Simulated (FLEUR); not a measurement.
Entries from a set of simulations; values are calculated unless marked as measured.

**MnPSe3: which magnetic order is lowest**

It takes space group R-3 (No. 148, trigonal). The conventional cell has a = 6.400 Å, b = 6.400 Å, c = 20.716 Å, α = 90.00°, β = 90.00°, γ = 120.00°. Mn has 6 Se at 2.73 to 2.74 Å nearest. Nearest to P lie 3 Se at 2.19 Å and 1 P at 2.22 Å. Se has 1 P at 2.19 Å and 2 Mn at 2.73 to 2.74 Å nearest. Farther neighbours and most contacts between anions are not listed.

- method: PBE with U = 4 eV on Mn d; all-electron FLAPW, Dirac cores, scalar-relativistic bands
- program: FLEUR MaX-R8.1
- settings of one run: kmax 4.4 1/bohr, gmax 13.2 1/bohr, muffin tin radii Mn: 2.59, P: 1.6, Se: 2.45 bohr, lmax Mn: [10, 8], P: [6, 4], Se: [10, 8], hist occupations, smearing width 0.05 eV, mixer Anderson, mixing 0.05, max iterations 120, stop 0.0001 me/bohr³, collinear spin, 4×4×4 k-mesh, double counting FLL, mesh matched on, starting moments 4.5 -4.5 0 0 0 0 0 0 0 0 μB
- cost: 3 runs, 34 min in all on 4 MPI ranks of AMD EPYC 9R14 (Zen 4), shared host (the runs of this entry)
- notes: Known weakness: core electrons leave spheres. Only 3 starts were tried; other patterns of signs, canted and longer-period orders were not.
- lowest state found: antiferromagnetic (initial antiferro +-)
- largest site spin moment: 4.65 μB
- next finished state: ferromagnetic, 19.5 meV a seeded atom higher
- spinless run over the lowest (under a U no clean measure of the moments): 4423 meV a seeded atom

The lowest state found is antiferromagnetic, reached from the start antiferro +-, with moments up to 4.65 μB. The next finished state costs 19 meV a seeded atom.

[Hosts, paths, dates, database ids (printed as entryN), source tags and the programs' standing remarks are cut or masked in the printed files.]

[Where a cell is said to come from a database of computed structures, the database is the Materials Project.]
